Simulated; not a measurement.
**Ga_Al in AlN (P6_3mc), charge −1**

One charge state (−1) of a substitutional impurity in AlN (P6_3mc), run in a cell of 72 host atoms with 1 Al taken out and 1 Ga put in.

Method: plane-wave PAW DFT, r2SCAN; relaxation and single points of a defect supercell at fixed charge in a uniform background.

## (1) The structure

The cell holds 72 atoms: 35 Al, 36 N and 1 Ga. Cell: a = 9.320 Å, b = 9.320 Å, c = 9.956 Å, α = 90.0°, β = 90.0°, γ = 120.0°. It derives from AlN (space group P6_3mc). Nearest the centre at fractional (0.444, 0.556, 0.500): Ga34 at 0.00 Å, N11 at 1.89 Å, N43 at 1.89 Å, N35 at 1.89 Å, N40 at 1.90 Å, Al9 at 3.07 Å, Al13 at 3.07 Å, Al41 at 3.07 Å. The cell carries charge −1.

Structure file:

```xyz
72
Lattice="9.3196 0.0000 0.0000 -4.6598 8.0710 0.0000 0.0000 0.0000 9.9565" Properties=species:S:1:pos:R:3 pbc="T T T"
Al    1.5533    0.8968    2.4852
Al    0.0000    1.7936    4.9743
N     1.5533    0.8968    4.3848
N     0.0000    1.7936    1.8957
Al    1.5533    0.8968    7.4634
Al    0.0000    1.7936    9.9525
N     1.5533    0.8968    9.3631
N     0.0000    1.7936    6.8739
Al    0.0000    3.5871    2.4852
Al   -1.5533    4.4839    4.9743
N     0.0000    3.5871    4.3848
N    -1.5533    4.4839    1.8957
Al    0.0000    3.5871    7.4634
Al   -1.5533    4.4839    9.9525
N     0.0000    3.5871    9.3631
N    -1.5533    4.4839    6.8739
Al   -1.5533    6.2774    2.4852
Al   -3.1065    7.1742    4.9743
N    -1.5533    6.2774    4.3848
N    -3.1065    7.1742    1.8957
Al   -1.5533    6.2774    7.4634
Al   -3.1065    7.1742    9.9525
N    -1.5533    6.2774    9.3631
N    -3.1065    7.1742    6.8739
Al    4.6598    0.8968    2.4852
Al    3.1065    1.7936    4.9743
N     4.6598    0.8968    4.3848
N     3.1065    1.7936    1.8957
Al    4.6598    0.8968    7.4634
Al    3.1065    1.7936    9.9525
N     4.6598    0.8968    9.3631
N     3.1065    1.7936    6.8739
Al    3.1065    3.5871    2.4852
Ga    1.5533    4.4839    4.9743
N     3.1065    3.5871    4.3848
N     1.5533    4.4839    1.8957
Al    3.1065    3.5871    7.4634
Al    1.5533    4.4839    9.9525
N     3.1065    3.5871    9.3631
N     1.5533    4.4839    6.8739
Al    1.5533    6.2774    2.4852
Al    0.0000    7.1742    4.9743
N     1.5533    6.2774    4.3848
N     0.0000    7.1742    1.8957
Al    1.5533    6.2774    7.4634
Al    0.0000    7.1742    9.9525
N     1.5533    6.2774    9.3631
N     0.0000    7.1742    6.8739
Al    7.7663    0.8968    2.4852
Al    6.2130    1.7936    4.9743
N     7.7663    0.8968    4.3848
N     6.2130    1.7936    1.8957
Al    7.7663    0.8968    7.4634
Al    6.2130    1.7936    9.9525
N     7.7663    0.8968    9.3631
N     6.2130    1.7936    6.8739
Al    6.2130    3.5871    2.4852
Al    4.6598    4.4839    4.9743
N     6.2130    3.5871    4.3848
N     4.6598    4.4839    1.8957
Al    6.2130    3.5871    7.4634
Al    4.6598    4.4839    9.9525
N     6.2130    3.5871    9.3631
N     4.6598    4.4839    6.8739
Al    4.6598    6.2774    2.4852
Al    3.1065    7.1742    4.9743
N     4.6598    6.2774    4.3848
N     3.1065    7.1742    1.8957
Al    4.6598    6.2774    7.4634
Al    3.1065    7.1742    9.9525
N     4.6598    6.2774    9.3631
N     3.1065    7.1742    6.8739
```

The host's dielectric constants go in as inputs: (4.49, 4.49, 4.72) for the electrons alone, (8.15, 8.15, 9.65) with the ions, computed on the host (DFPT, PBEsol, on the r2SCAN cell), and a cell off the functional's own equilibrium shifts the ionic part.

The cell's shortest repeat is 9.3 Å.

The run is spin-polarised, with the moment locked to 1 μB.

## (2) Relaxation, r2SCAN

Random displacements of about 0.05 Å break the site symmetry at the start, so that the relaxation can reach a distorted minimum if there is one. Forces are taken at one point at (¼, ¼, ¼). The cell holds 1 electron more than the neutral one, with a uniform background that keeps it neutral on the whole. The electron count is odd, so at least one spin is unpaired; this run locks the moment at 1 μB.

Contents of qm1_M1.relax/input.yaml:

```yaml
crystal:
  lattice:
    - [9.31956554, 9.0e-08, 0.0]
    - [-4.65978284, 8.07098046, 0.0]
    - [0.0, 0.0, 9.95647772]
  atoms:
    - { symbol: Al, position: [0.22222222, 0.11111111, 0.24960167] }
    - { symbol: Al, position: [0.11111111, 0.22222222, 0.49960167] }
    - { symbol: "N", position: [0.22222222, 0.11111111, 0.44039833] }
    - { symbol: "N", position: [0.11111111, 0.22222222, 0.19039833] }
    - { symbol: Al, position: [0.22222222, 0.11111111, 0.74960167] }
    - { symbol: Al, position: [0.11111111, 0.22222222, 0.99960167] }
    - { symbol: "N", position: [0.22222222, 0.11111111, 0.94039833] }
    - { symbol: "N", position: [0.11111111, 0.22222222, 0.69039833] }
    - { symbol: Al, position: [0.22222222, 0.44444444, 0.24960167] }
    - { symbol: Al, position: [0.11111111, 0.55555556, 0.49960167] }
    - { symbol: "N", position: [0.22222222, 0.44444444, 0.44039833] }
    - { symbol: "N", position: [0.11111111, 0.55555556, 0.19039833] }
    - { symbol: Al, position: [0.22222222, 0.44444444, 0.74960167] }
    - { symbol: Al, position: [0.11111111, 0.55555556, 0.99960167] }
    - { symbol: "N", position: [0.22222222, 0.44444444, 0.94039833] }
    - { symbol: "N", position: [0.11111111, 0.55555556, 0.69039833] }
    - { symbol: Al, position: [0.22222222, 0.77777778, 0.24960167] }
    - { symbol: Al, position: [0.11111111, 0.88888889, 0.49960167] }
    - { symbol: "N", position: [0.22222222, 0.77777778, 0.44039833] }
    - { symbol: "N", position: [0.11111111, 0.88888889, 0.19039833] }
    - { symbol: Al, position: [0.22222222, 0.77777778, 0.74960167] }
    - { symbol: Al, position: [0.11111111, 0.88888889, 0.99960167] }
    - { symbol: "N", position: [0.22222222, 0.77777778, 0.94039833] }
    - { symbol: "N", position: [0.11111111, 0.88888889, 0.69039833] }
    - { symbol: Al, position: [0.55555556, 0.11111111, 0.24960167] }
    - { symbol: Al, position: [0.44444444, 0.22222222, 0.49960167] }
    - { symbol: "N", position: [0.55555556, 0.11111111, 0.44039833] }
    - { symbol: "N", position: [0.44444444, 0.22222222, 0.19039833] }
    - { symbol: Al, position: [0.55555556, 0.11111111, 0.74960167] }
    - { symbol: Al, position: [0.44444444, 0.22222222, 0.99960167] }
    - { symbol: "N", position: [0.55555556, 0.11111111, 0.94039833] }
    - { symbol: "N", position: [0.44444444, 0.22222222, 0.69039833] }
    - { symbol: Al, position: [0.55555556, 0.44444444, 0.24960167] }
    - { symbol: Ga, position: [0.44444444, 0.55555556, 0.49960167] }
    - { symbol: "N", position: [0.55555556, 0.44444444, 0.44039833] }
    - { symbol: "N", position: [0.44444444, 0.55555556, 0.19039833] }
    - { symbol: Al, position: [0.55555556, 0.44444444, 0.74960167] }
    - { symbol: Al, position: [0.44444444, 0.55555556, 0.99960167] }
    - { symbol: "N", position: [0.55555556, 0.44444444, 0.94039833] }
    - { symbol: "N", position: [0.44444444, 0.55555556, 0.69039833] }
    - { symbol: Al, position: [0.55555556, 0.77777778, 0.24960167] }
    - { symbol: Al, position: [0.44444444, 0.88888889, 0.49960167] }
    - { symbol: "N", position: [0.55555556, 0.77777778, 0.44039833] }
    - { symbol: "N", position: [0.44444444, 0.88888889, 0.19039833] }
    - { symbol: Al, position: [0.55555556, 0.77777778, 0.74960167] }
    - { symbol: Al, position: [0.44444444, 0.88888889, 0.99960167] }
    - { symbol: "N", position: [0.55555556, 0.77777778, 0.94039833] }
    - { symbol: "N", position: [0.44444444, 0.88888889, 0.69039833] }
    - { symbol: Al, position: [0.88888889, 0.11111111, 0.24960167] }
    - { symbol: Al, position: [0.77777778, 0.22222222, 0.49960167] }
    - { symbol: "N", position: [0.88888889, 0.11111111, 0.44039833] }
    - { symbol: "N", position: [0.77777778, 0.22222222, 0.19039833] }
    - { symbol: Al, position: [0.88888889, 0.11111111, 0.74960167] }
    - { symbol: Al, position: [0.77777778, 0.22222222, 0.99960167] }
    - { symbol: "N", position: [0.88888889, 0.11111111, 0.94039833] }
    - { symbol: "N", position: [0.77777778, 0.22222222, 0.69039833] }
    - { symbol: Al, position: [0.88888889, 0.44444444, 0.24960167] }
    - { symbol: Al, position: [0.77777778, 0.55555556, 0.49960167] }
    - { symbol: "N", position: [0.88888889, 0.44444444, 0.44039833] }
    - { symbol: "N", position: [0.77777778, 0.55555556, 0.19039833] }
    - { symbol: Al, position: [0.88888889, 0.44444444, 0.74960167] }
    - { symbol: Al, position: [0.77777778, 0.55555556, 0.99960167] }
    - { symbol: "N", position: [0.88888889, 0.44444444, 0.94039833] }
    - { symbol: "N", position: [0.77777778, 0.55555556, 0.69039833] }
    - { symbol: Al, position: [0.88888889, 0.77777778, 0.24960167] }
    - { symbol: Al, position: [0.77777778, 0.88888889, 0.49960167] }
    - { symbol: "N", position: [0.88888889, 0.77777778, 0.44039833] }
    - { symbol: "N", position: [0.77777778, 0.88888889, 0.19039833] }
    - { symbol: Al, position: [0.88888889, 0.77777778, 0.74960167] }
    - { symbol: Al, position: [0.77777778, 0.88888889, 0.99960167] }
    - { symbol: "N", position: [0.88888889, 0.77777778, 0.94039833] }
    - { symbol: "N", position: [0.77777778, 0.88888889, 0.69039833] }
  host:
    repeats: [3, 3, 2]
    atoms:
      - { symbol: Al, position: [0.66666667, 0.33333333, 0.49920333] }
      - { symbol: Al, position: [0.33333333, 0.66666667, 0.99920333] }
      - { symbol: "N", position: [0.66666667, 0.33333333, 0.88079667] }
      - { symbol: "N", position: [0.33333333, 0.66666667, 0.38079667] }
total_charge: -1
basis:
  ecutwfc: 500
  xc_grid: 2
hamiltonian:
  xc: r2scan
  pseudopotentials: { kind: paw, paw: { folder: soft_1 } }
kpoints:
  mp_grid: { grid: [1, 1, 1], shift: [0.25, 0.25, 0.25] }
magnetization:
  spin_polarized: true
  initial_magnetization: 1
  spin_locking: { lock_magnetization: hard }
scf:
  occupations: { method: fixed }
  max_iter: 100
output:
  forces: true
  charged_corrections:
    epsilon: [4.49, 4.49, 4.72]
    static_epsilon: [8.15, 8.15, 9.65]
    defect_position: [0.444444, 0.555556, 0.499602]
relax:
  f_tol: 0.02
  max_steps: 80
  random_displacement: { amplitude: 0.05, seed: 365 }
checkpoint:
  write: "../qm1_M1.relax.run"
  compress: false
  write_wavefunctions: true
  write_every: 100000
```

Run with:

```console
> dft run input.yaml --threads 4 --pin off --max-ram 7536MiB --backend cpu --events-out ev --progress --plain --runs-dir out
```

Numbers of over 12 decimals in the logs are rounded to 6 here.

Log:

```text
[... repeated set-up lines and file paths are left out, and long positions are rounded to six places ...]
Warning: This run holds its total moment fixed (magnetization.spin_locking.lock_magnetization: hard) and mixes its density by anderson or broyden (scf.mixing.algorithm, typed or taken by auto). [...]
Engine: dft, aarch64-unknown-linux-gnu
Pseudopotentials: kind: paw
Pseudopotential: Al, paw, valence charge 3, recommended cutoff 500 eV (meta_gga), soft_1/Al.paw
Pseudopotential: N, paw, valence charge 5, recommended cutoff 500 eV (meta_gga), soft_1/N.paw
Pseudopotential: Ga, paw, valence charge 13, recommended cutoff 500 eV (meta_gga), soft_1/Ga.paw
Functional definition: r2SCAN
  parameter k0 = 0.174
  parameter k1 = 0.065
  parameter a1 = 4.9479
  exchange = r2scan_x(k0 = k0, k1 = k1, a1 = a1)
  correlation = r2scan_c
Crystal: 72 atoms, lattice volume = 748.907 Å³
Basis set: ecut = 500 eV, 18913 PW (Γ), exchange–correlation on 144×144×150 points (8 copies of the dense FFT grid, shifted against one another)
Bands: 222, of which v1, the nominal top of the filled ones, is band 150 counted from 1 (149 counted from 0)
Symmetry: 1 space group operations
k-points: 1
Non-local potential: Al, projectors of the file, l = 0: 2, l = 1: 2, l = 2: 1
Non-local potential: N, projectors of the file, l = 0: 2, l = 1: 2, l = 2: 1
Non-local potential: Ga, projectors of the file, l = 0: 2, l = 1: 2, l = 2: 3, l = 3: 1
PAW form: soft (Blöchl's): semilocal exchange-correlation on the pseudo side does not see the compensation charge
PAW frozen core: Al, regenerated for the run's functional (the file was generated under x = pbe(κ = 0.804, μ = 0.219515), c = pbe(β = 0.066725))
PAW frozen core: N, regenerated for the run's functional (the file was generated under x = pbe(κ = 0.804, μ = 0.219515), c = pbe(β = 0.066725))
PAW frozen core: Ga, regenerated for the run's functional (the file was generated under x = pbe(κ = 0.804, μ = 0.219515), c = pbe(β = 0.066725))
PAW one-centre angular grid: Al, 302 points (default); XC on 160 Gauss nodes
PAW one-centre angular grid: N, 302 points (default); XC on 160 Gauss nodes
PAW one-centre angular grid: Ga, 590 points (default); XC on 160 Gauss nodes
Initial density: superposition of atomic densities (chi_scale 0.1, normalization cell, long waves kept (reshape's long-wave potential 0.23 eV rms))
Starting moments: Σ|m| = 1 μB on 72 of 72 sites
Initial wavefunctions: pseudopotential atomic-orbital guess
Functional: x = r2scan, c = r2scan; τ floored in thin density (d = 2e-4 eV/Å³)
SCF iter   1: F=—  HF=-36693.576623 eV  |F-HF|=—  |Δ(HF+E_count)|=         —  Δρ=6.60e-2 (↑6.58e-2 ↓6.60e-2)  dr2=1.58e2  dr2_τ=4.72e0  dr2_m=6.04e-3  M=1.000 μB ∫|m|=1.006 μB  β_m=1.20  ethr=3.10e-3  ⟨swp⟩=5.0  Hψ=1516  notcnv=0  defer=136
preconditioner: auto → Resta (q_TF=auto, 2.341 Å⁻¹)  ε∞=3.3  [insulator: Δε(μ)=0.685 eV  Ē_g=15.544 eV  n_scr=162 (ndim 8)  ℏωp=23.5 eV  f_vac=0.000  ε∞_Penn≈3.3]
spin=Collinear: Resta preconditioning applied to the charge; magnetization (m = ρ↑ − ρ↓) channel mixes plain (no charge-response kernel on spin).
SCF iter   2: F=—  HF=-36662.592066 eV  |F-HF|=—  |Δ(HF+E_count)|=    3.10e1  Δρ=3.46e-2 (↑3.46e-2 ↓3.45e-2)  dr2=4.31e1  dr2_τ=3.52e-1  dr2_m=8.30e-4  M=1.000 μB ∫|m|=1.062 μB  β_m=1.20  ethr=3.10e-3  ⟨swp⟩=3.0  Hψ=783  notcnv=0  defer=138  κ⁻¹=1.0e0(r=1)
SCF iter   3: F=—  HF=-36658.602904 eV  |F-HF|=—  |Δ(HF+E_count)|=    3.99e0  Δρ=1.77e-2 (↑1.77e-2 ↓1.74e-2)  dr2=5.60e0  dr2_τ=5.90e-2  dr2_m=3.37e-3  M=1.000 μB ∫|m|=1.073 μB  β_m=1.20  ethr=3.10e-3  ⟨swp⟩=2.5  Hψ=640  notcnv=0  defer=136  κ⁻¹=6.1e-2(r=2)
SCF iter   4: F=—  HF=-36659.195916 eV  |F-HF|=—  |Δ(HF+E_count)|=   5.93e-1  Δρ=1.18e-2 (↑1.18e-2 ↓1.16e-2)  dr2=2.08e0  dr2_τ=2.97e-2  dr2_m=1.61e-3  M=1.000 μB ∫|m|=1.093 μB  β_m=1.20  ethr=1.87e-3  ⟨swp⟩=2.0  Hψ=468  notcnv=0  defer=138  κ⁻¹=6.3e-3(r=3)
SCF iter   5: F=—  HF=-36659.328819 eV  |F-HF|=—  |Δ(HF+E_count)|=   1.33e-1  Δρ=1.82e-3 (↑1.60e-3 ↓1.82e-3)  dr2=1.12e-1  dr2_τ=8.48e-4  dr2_m=2.50e-3  M=1.000 μB ∫|m|=1.194 μB  β_m=1.20  ethr=6.95e-4  ⟨swp⟩=3.5  Hψ=579  notcnv=0  defer=140  κ⁻¹=3.1e-4(r=4)
SCF iter   6: F=—  HF=-36659.349981 eV  |F-HF|=—  |Δ(HF+E_count)|=   2.12e-2  Δρ=1.05e-3 (↑9.91e-4 ↓1.05e-3)  dr2=2.34e-2  dr2_τ=2.47e-4  dr2_m=6.72e-4  M=1.000 μB ∫|m|=1.097 μB  β_m=1.20  ethr=3.74e-5  ⟨swp⟩=3.5  Hψ=579  notcnv=0  defer=141  κ⁻¹=2.1e-4(r=5)
SCF iter   7: F=—  HF=-36659.354920 eV  |F-HF|=—  |Δ(HF+E_count)|=   4.94e-3  Δρ=6.05e-4 (↑6.05e-4 ↓5.84e-4)  dr2=1.09e-2  dr2_τ=8.09e-5  dr2_m=2.75e-4  M=1.000 μB ∫|m|=1.099 μB  β_m=1.20  ethr=7.82e-6  ⟨swp⟩=3.0  Hψ=537  notcnv=0  defer=141  κ⁻¹=6.8e-5(r=6)
SCF iter   8: F=—  HF=-36659.355700 eV  |F-HF|=—  |Δ(HF+E_count)|=   7.80e-4  Δρ=4.68e-4 (↑4.68e-4 ↓4.56e-4)  dr2=5.21e-3  dr2_τ=4.82e-5  dr2_m=4.69e-5  M=1.000 μB ∫|m|=1.107 μB  β_m=1.20  ethr=3.64e-6  ⟨swp⟩=2.5  Hψ=678  notcnv=0  defer=141  κ⁻¹=1.6e-5(r=7)
SCF iter   9: F=—  HF=-36659.355338 eV  |F-HF|=—  |Δ(HF+E_count)|=   3.62e-4  Δρ=2.73e-4 (↑2.73e-4 ↓2.71e-4)  dr2=1.22e-3  dr2_τ=1.69e-5  dr2_m=1.06e-5  M=1.000 μB ∫|m|=1.105 μB  β_m=1.20  ethr=1.74e-6  ⟨swp⟩=3.0  Hψ=536  notcnv=0  defer=141  κ⁻¹=4.2e-6(r=8)
[...]
relax step   6: F+E_penalty+E_count = -36661.81634429 eV  Δ(F+E_penalty+E_count) = -1.438e-3 eV  max|allowed force component| = 8.422e-3 eV/Å  Δτ_max = 0.0037 Å  (7 SCF iters, accepted)
NSCF: frozen V_eff on 1 k-points
the band table was solved once a step of the walk had ended and its energy, with any forces and stress, was formed, with the checks that follow a solve (2402 applications of the Hamiltonian). They found nothing against the state; [...]
iter 1 solved again at ethr=5.12e-12 eV; its pass at ethr=3.10e-3 eV (dr2=1.53e-8 eV) is discarded
SCF iter   1: F=—  HF=-36661.816344 eV  |F-HF|=—  |Δ(HF+E_count)|=         —  Δρ=9.30e-7 (↑9.12e-7 ↓9.30e-7)  dr2=1.53e-8  dr2_τ=1.90e-10  dr2_m=2.93e-10  M=1.000 μB ∫|m|=1.094 μB  β_m=1.20  ethr=5.12e-12  ⟨swp⟩=1.0  Hψ=1238  notcnv=0
SCF iter   2: F=-36661.816344 eV  HF=-36661.816344 eV  |F-HF|=4.74e-9  |Δ(HF+E_count)|=   3.83e-9  Δρ=6.70e-7 (↑6.62e-7 ↓6.70e-7)  dr2=8.45e-9  dr2_τ=8.46e-11  dr2_m=1.87e-11  M=1.000 μB ∫|m|=1.094 μB  ethr=5.10e-12  ⟨swp⟩=2.5  Hψ=752  notcnv=0
SCF 7 converged in 2 iterations: F = -36661.816344 eV  dr2 = 8.45e-9
NSCF: frozen V_eff on 1 k-points
the band table was solved once a step of the walk had ended and its energy, with any forces and stress, was formed, with the checks that follow a solve (1578 applications of the Hamiltonian). They found nothing against the state; [...]
SCF converged after 2 iterations
Stability not checked: this state was not tested for a lower state beside it, because the mixer in use, unlike msr1, does not test its closes by its own steps (another_mixer; see scf.mixing.algorithm and scf.lower_state_search)
Magnetization: 1.0000 μB (150.0000 up, 149.0000 down)
Absolute magnetization: 1.0981 μB (∫|ρ↑−ρ↓|, with the PAW one-centre terms)
Spin contamination: 0.0032 ħ² per cell (⟨S²⟩ above its minimum at these occupations)
Per-site moments (μB) at R_I (Å): [(7.598386219622636e-5, 0.777091), (6.132634783094643e-5, 0.778674), (-0.000450417, 0.778674), [... 69 left out ...]
Free energy (F): -36661.816344 eV
Harris-Foulkes:  -36661.816344 eV  (|F-HF|=4.74e-9)
Internal energy: -36661.816344 eV  (E = F + TS)
E sigma→0 (E₀):  -36661.816344 eV
Fermi energy:    11.657221 (↑ 11.657221, ↓ 6.792496) eV
--- Per-component energies (eV) ---
  E_band       = 380.377610
  E_kinetic    = 5783.800313
  E_local      = -9667.872631  (includes V_loc(G=0)·N_el)
  E_nonlocal   = 1476.893653
  E_hartree    = 4079.137750
  E_xc         = -3498.793757
  E_vxc        = -4283.957205  (∫ρ·V_xc dr)
  E_paw        = -23317.612874  (= ΣΔE_a)
  E_vpaw       = -1315.473130  (= ΣTr[D̂ρ^β])
  E_aug_tail   = 0.000413  (compensation charges beyond the density's cutoff)
  E_vtau       = 228.710919  (kinetic-family band-sum trace: ∫τ·v_τ [+ j·A + Jᵃ·Aᵃ] dr)
  E_ewald      = -11513.548031
  E_core_change = -3.821182  (= ΣΔE_core)
  E_smearing   = -0.000000  (= −TS)
  E_closure    = 0.000000  (closes the sum)
  E_deformation_potential = -17.312076  (in the stress; not in F)
  Σ components = -36661.816344   (vs F -36661.816344, Δ=0.00e0)
--- Forces (eV/Å), atoms counted from 1 ---
  atom   1  Al     0.00155638     0.00084622    -0.00168401
  atom   2  Al     0.00089666    -0.00258216     0.00426005
  [... 6 atoms left out ...]
  atom   9  Al    -0.00216238     0.00091125     0.00104129
  [... 1 atom left out ...]
  atom  11  N      0.00250260     0.00297386    -0.00628765
  [... 1 atom left out ...]
  atom  13  Al    -0.00430442     0.00296574    -0.00316530
  [... 19 atoms left out ...]
  atom  33  Al    -0.00049325    -0.00065737    -0.00029387
  atom  34  Ga    -0.00573350    -0.00103024     0.00774286
  atom  35  N      0.00319596    -0.00562723    -0.00110089
  [... 4 atoms left out ...]
  atom  40  N      0.00049721    -0.00180032     0.00070461
  atom  41  Al    -0.00250489     0.00161369     0.00183286
  [... 1 atom left out ...]
  atom  43  N      0.00034895     0.00357579    -0.00239388
  [... 1 atom left out ...]
  atom  45  Al    -0.00000468     0.00090786     0.00092004
  [... 27 atoms left out ...]
  max |Σ_I F_I| component: 2.32e-2 eV/Å
--- Charged-cell corrections in eV (Makov–Payne, q = -1.000 e, ε = [8.150, 8.150, 9.650]) ---
  F (periodic)     = -36661.816344  (uncorrected; the corrections below are reported, never added to it)
  E_corr1          = +0.262777  (monopole, q²α_M/2ε̄L, of the cell on which ε is isotropic)
  F Makov-Payne    = -36661.553567  (F + E_corr1; no measured alignment; for a localised charge, not one spread in a band: unchecked)
  no potential alignment in this run, which stands beside a crystal: run the host's input off dft write-host-input, and read the two finished runs by dft place-levels (neither reads a slab, a wire or a sheet, whose cell leaves a vacuum)
--- Band table (eV) ---
  k-point 0 ↑: bands = ["-8.7318", "-8.4316", "-8.3840", "-8.2802", [... 214 left out ...] "17.8906", "17.9047", "17.9413", "18.3521"]
  k-point 0 ↓: bands = ["-8.7210", "-8.4240", "-8.3706", "-8.2654", [... 214 left out ...] "17.9149", "17.9310", "17.9748", "18.3688"]
--- Relaxed structure (6 steps of the walk, 6 accepted, 0 SCFs on fresh bases) ---
  F+E_penalty+E_count = -36661.81634429 eV   max|allowed force component| = 8.422e-3 eV/Å
  atoms:
    - { symbol: Al, position: [0.221229, 0.111318, 0.248577] }
    - { symbol: Al, position: [0.110729, 0.220422, 0.503249] }
    [... 6 atoms left out ...]
    - { symbol: Al, position: [0.220778, 0.443809, 0.250468] }
    [... 1 atom left out ...]
    - { symbol: N, position: [0.215861, 0.441414, 0.440532] }
    [... 1 atom left out ...]
    - { symbol: Al, position: [0.220272, 0.443483, 0.750882] }
    [... 19 atoms left out ...]
    - { symbol: Al, position: [0.555603, 0.444743, 0.247076] }
    - { symbol: Ga, position: [0.444336, 0.555724, 0.500815] }
    - { symbol: N, position: [0.558527, 0.443898, 0.435636] }
    [... 4 atoms left out ...]
    - { symbol: N, position: [0.444356, 0.555456, 0.696355] }
    - { symbol: Al, position: [0.555719, 0.777823, 0.247143] }
    [... 1 atom left out ...]
    - { symbol: N, position: [0.558698, 0.782220, 0.435812] }
    [... 1 atom left out ...]
    - { symbol: Al, position: [0.556085, 0.778120, 0.749793] }
    [... 27 atoms left out ...]
```

Elapsed: 3.5 min, on 4 threads of Arm Neoverse V1, shared host; peak memory 2.8 GiB.

(Continued in part 2 of 2.)

[Logs are printed without paths, hosts, clocks, repeated set-up lines and the standing remarks that a program may print on its own settings, such as how far it seeks lower states.]

[Hosts, paths, dates, database ids (printed as entryN), source tags and the programs' standing remarks are cut or masked in the printed files.]

[A defect's name tells the site on which it was built; relaxed atoms can leave that site.]

[For some hosts the program warned that the k-mesh of the response run may be too coarse for force constants and the static dielectric constant; such warnings are not shown here.]
